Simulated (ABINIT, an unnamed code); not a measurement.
# ZrSe2 (P-3m1): Bethe-Salpeter spectra with ABINIT, part 3 of 3

Aim: the absorption spectrum of ZrSe2 (P-3m1) with electron-hole interaction, and what each part of the kernel does.

ABINIT 10.8.3 and the unnamed code; PBE and many-body steps on it, plane waves. Known limits of the many-body steps: not at the basis limit; mesh may overstate the screening; no spin-orbit coupling; coarse k mesh; bindings not settled in the k mesh.

So far. Step 12 (Empty states on the mesh, 6×6×4 mesh, 45 bands): On this mesh the gap is 0.365 eV.

### Step 14. Two recursion steps

Level of this step: Bethe-Salpeter equation on PBE with a scissors shift, plane waves, norm-conserving pseudopotentials (ABINIT).

Contents of run.abi:

```
acell 3*1.0 Angstrom
rprim 
  3.765999999623 0.000000000087 0.000000000000
  -1.882999999887 3.261451670282 0.000000000000
  0.000000000000 0.000000000000 6.150000000000
ntypat 2
znucl 40 34
natom 3
typat 1 2 2
xred 
  -0.000000000000 -0.000000000000 0.000000000000
  0.666666666667 0.333333333333 0.741954167574
  0.333333333333 0.666666666667 0.258045832426
pp_dirpath "pseudos"
pseudos "Zr.upf, Se.upf"
ecut 48
ngkpt 3 3 2
nshiftk 1
shiftk 0 0 0
kptopt 1
chksymbreak 0
istwfk *1
occopt 1
irdwfk 1
optdriver 99
bs_calctype 1
mbpt_sciss 0.561 eV
bs_loband 28
nband 33
bs_exchange_term 1
bs_coulomb_term 11
bs_coupling 0
bs_algorithm 2
bs_freq_mesh 0 5 0.05 eV
zcut 0.15 eV
ecuteps 4
ecutwfn 24
inclvkb 2
irdscr 1
bs_haydock_niter 2
indata_prefix "in"
outdata_prefix "out"
tmpdata_prefix "tmp"
```

Started as:

```sh
$ OMP_NUM_THREADS=1 mpirun -n 8 abinit run.abi > log
```

Numbers of over 12 decimals in the logs are rounded to 6 here.

The log of the run:

```text
.Version 10.8.3 of ABINIT. v10.8.2 released Aug 2026.

 Symmetries : space group P-3 m 1 (#164); Bravais hP (primitive hexag.)
[... echo of the input left out ...]
== DATASET  1 ==================================================================
-   mpi_nproc: 8, omp_nthreads: 1 (-1 if OMP is not activated)

--- !DatasetInfo
iteration_state: {dtset: 1, }
dimensions: {natom: 3, nkpt: 6, mband: 33, nsppol: 1, nspinor: 1, nspden: 1, mpw: 2886, }
cutoff_energies: {ecut:  24.0, pawecutdg:  -1.0, }
electrons: {nelect:   6.00000000E+01, charge:   0.00000000E+00, occopt:   1.00000000E+00, tsmear:   1.00000000E-02, }

 Exciton: Calculation of dielectric properties by solving the Bethe-Salpeter equation
 in frequency domain and reciprocal space on a transitions basis set.
 Based on a program developed by L. Reining, V. Olevano, F. Sottile,
 S. Albrecht, and G. Onida. Incorporated in ABINIT by M. Giantomassi.

.Using double precision arithmetic ; gwpc =  8

[... cell and pseudopotentials left out ...]
--------------------------------------------------------------------------------

 ==== K-mesh for the wavefunctions ====
 Number of points in the irreducible wedge :     6
[... list of points left out ...]
 Together with 12 symmetry operations and time-reversal symmetry
 yields    18 points in the full Brillouin Zone.

 ==== Q-mesh for the screening function ====
 Number of points in the irreducible wedge :     6
[... list of points left out ...]
 Together with 12 symmetry operations and time-reversal symmetry
 yields    18 points in the full Brillouin Zone.

 vcoul_init : cutoff-mode = AUXILIARY_FUNCTION
 q-points for optical limit:   1
     1)      0.000010    0.000020    0.000030
 setmesh: FFT mesh size selected  =    20x   20x   36
[...]
q = (  0.980912  0.000000  0.000000) [r.l.u.]
 q = (  0.000000  0.980912  0.000000) [r.l.u.]
 q = (  0.000000  0.000000  1.849669) [r.l.u.]
 q = (  1.132659 -0.566330  0.000000) [r.l.u.]
 q = (  0.000000  0.980912  0.000000) [r.l.u.]
 q = (  0.000000  0.000000  1.849669) [r.l.u.]
 Number of electrons calculated from density =   59.5518; Expected =   60.0000
 average of density, n =  0.116824
 r_s =    1.2690
 omega_plasma =   32.9702 [eV]

. Writing resonant excitonic Hamiltonian on file out_BSR; file size=   0.00 [Gb].
 Writing KS-RPA macroscopic dielectric function without local fields to file: out_RPA_NLF_MDF
 Writing GW-RPA macroscopic dielectric function without local fields to file: out_GW_NLF_MDF
 WARNING: Haydock algorithm did not converge within   2.00E-02 after 2 iterations.
 WARNING: Haydock algorithm did not converge within   2.00E-02 after 2 iterations.
 WARNING: Haydock algorithm did not converge within   2.00E-02 after 2 iterations.
 WARNING: Haydock algorithm did not converge within   2.00E-02 after 2 iterations.
 WARNING: Haydock algorithm did not converge within   2.00E-02 after 2 iterations.
 WARNING: Haydock algorithm did not converge within   2.00E-02 after 2 iterations.
 Writing EXC Macroscopic dielectric function to file: out_EXC_MDF

 Macroscopic dielectric function:
 omega [eV] <KS_RPA_nlf>  <GW_RPA_nlf>  <BSE>
   0.0000  31.5708   0.0000  23.1230   0.0000  51.5569   0.0000
   0.0500  31.6092   0.2453  23.1366   0.0837  51.6267   0.4679
   0.1000  31.7251   0.4953  23.1775   0.1682  51.8377   0.9506
[...]
0.4000  34.2663   2.4285  24.0312   0.7345  56.4994   5.5643
   0.4500  35.0726   2.9091  24.2865   0.8479  57.9007   7.1508

== END DATASET(S) ==============================================================
================================================================================

 -outvars: echo values of variables after computation  --------
           etotal      0.0000000000E+00
            nband          33
             nkpt           6
          spgroup         164
 [... the other variables as echoed above ...]

 Calculation completed.
```

The run ended normally, though the input holds a fault or crude settings.

The fault put into this input: two recursion steps.

### Step 15. The runs together

```tsv
run	mesh	transitions	broadening (eV)	direct gap (eV)	lowest state (eV)	binding (eV)	mesh cell's term (eV)	tallest peak (eV)	height
excitons	3×3×2	756	0.15	1.584	1.415	0.169	0.111	1.95	60.8
triplet (no exchange term)	3×3×2	270	0.15	1.584	1.394	0.191	0.111	-	-
beyond Tamm-Dancoff	3×3×2	270	0.15	1.584	1.420	0.164	0.111	1.45	56.8
model screening	3×3×2	756	0.15	1.584	-	-	0.299	1.85	59.4
denser, shifted k mesh (6×6×4)	6×6×4	5184	0.15	1.775	-	-	0.149	2.05	19.8
denser, shifted k mesh (6×6×4)	6×6×4	5184	0.15	1.775	-	-	0.149	2.05	19.8
```

### Step 16. Summary of results

```
excitons                       : lowest state 1.415 eV (not settled in the k mesh)
triplet (no exchange term)     : lowest state 1.394 eV (not settled in the k mesh)
beyond Tamm-Dancoff            : lowest state 1.420 eV (not settled in the k mesh)
model screening                : tallest peak 1.9 eV
denser, shifted k mesh (6×6×4) : tallest peak 2.0 eV
denser, shifted k mesh (6×6×4) : tallest peak 2.0 eV
```

On the 3×3×2 mesh the lowest exciton lies at 1.415 eV, 0.169 eV below the direct gap; one cell of the mesh carries a screened Coulomb term of 0.11 eV by a cubic estimate, rough for this lattice, so this binding is not shown settled. That state is dark or weak; the first strong one lies at 1.453 eV. Bindings below are those of the lowest state. The rigid shift leaves the direct gap −0.17 eV from the G0W0 value, so all exciton energies with it are off by about as much; bindings are little touched. Triplet (no exchange term), against «excitons (3×3×2)»: the lowest state moves by −0.021 eV (keys changed: bs_loband, nband, bs_exchange_term and bs_freq_mesh). Triplets are dark. Beyond Tamm-Dancoff, against «excitons (3×3×2)»: the lowest state stays within 0.01 eV (keys changed: bs_loband, nband, bs_coupling and bs_freq_mesh). Model screening, against «excitons (3×3×2)»: the tallest peak goes from 1.95 eV to 1.85 eV (keys changed: bs_coulomb_term, bs_algorithm, irdscr, mdf_epsinf, irdden, bs_haydock_niter and bs_haydock_tol). Denser, shifted k mesh (6×6×4), against «model screening (3×3×2)»: the tallest peak goes from 1.85 eV to 2.05 eV (keys changed: ngkpt, shiftk, kptopt, nband, ecuteps and the band window). Denser, shifted k mesh (6×6×4), against «denser, shifted k mesh (6×6×4)»: the tallest peak stays. For «beyond Tamm-Dancoff» the program prints the energy to 0.01 eV alone, so further digits and smaller shifts mean nothing. A rigid shift treats all transitions alike. In the G0W0 table the openings from the upper filled bands to the empty bands at the same k run from +0.68 to +0.93 eV (median +0.78), where the shift is +0.56 eV, so peaks stand off by such differences. Lines within a few meV of each other can be one level split by numerical noise, or distinct levels. Screening is static and electronic alone, and only transitions inside the band window count. The 3×3×2 mesh is coarse for this cell, which bears on the long-range parts of exchange and screening. The many-body steps are scalar-relativistic: spin-orbit coupling is not in them.

[Paths, hosts, dates, memory and timing lines, banners, echoed tables and standing remarks are left out of the program output.]

[Logs are printed without paths, hosts, clocks, repeated set-up lines and the standing remarks that a program may print on its own settings, such as how far it seeks lower states.]

[Runs of the session that timed out or met a known fault of the program may be left out.]

[Hosts, paths, dates, database ids (printed as entryN), source tags and the programs' standing remarks are cut or masked in the printed files.]

[G0W0 gaps are taken among the corrected bands and points alone; a level outside them can change the order at an edge.]

[Where the unnamed code stands beside ABINIT at settings called matched, ABINIT's density can come from a denser mesh and the files from another edition; pairs whose starting gaps differed by over 0.03 eV were left out, so agreement reads better than it is.]
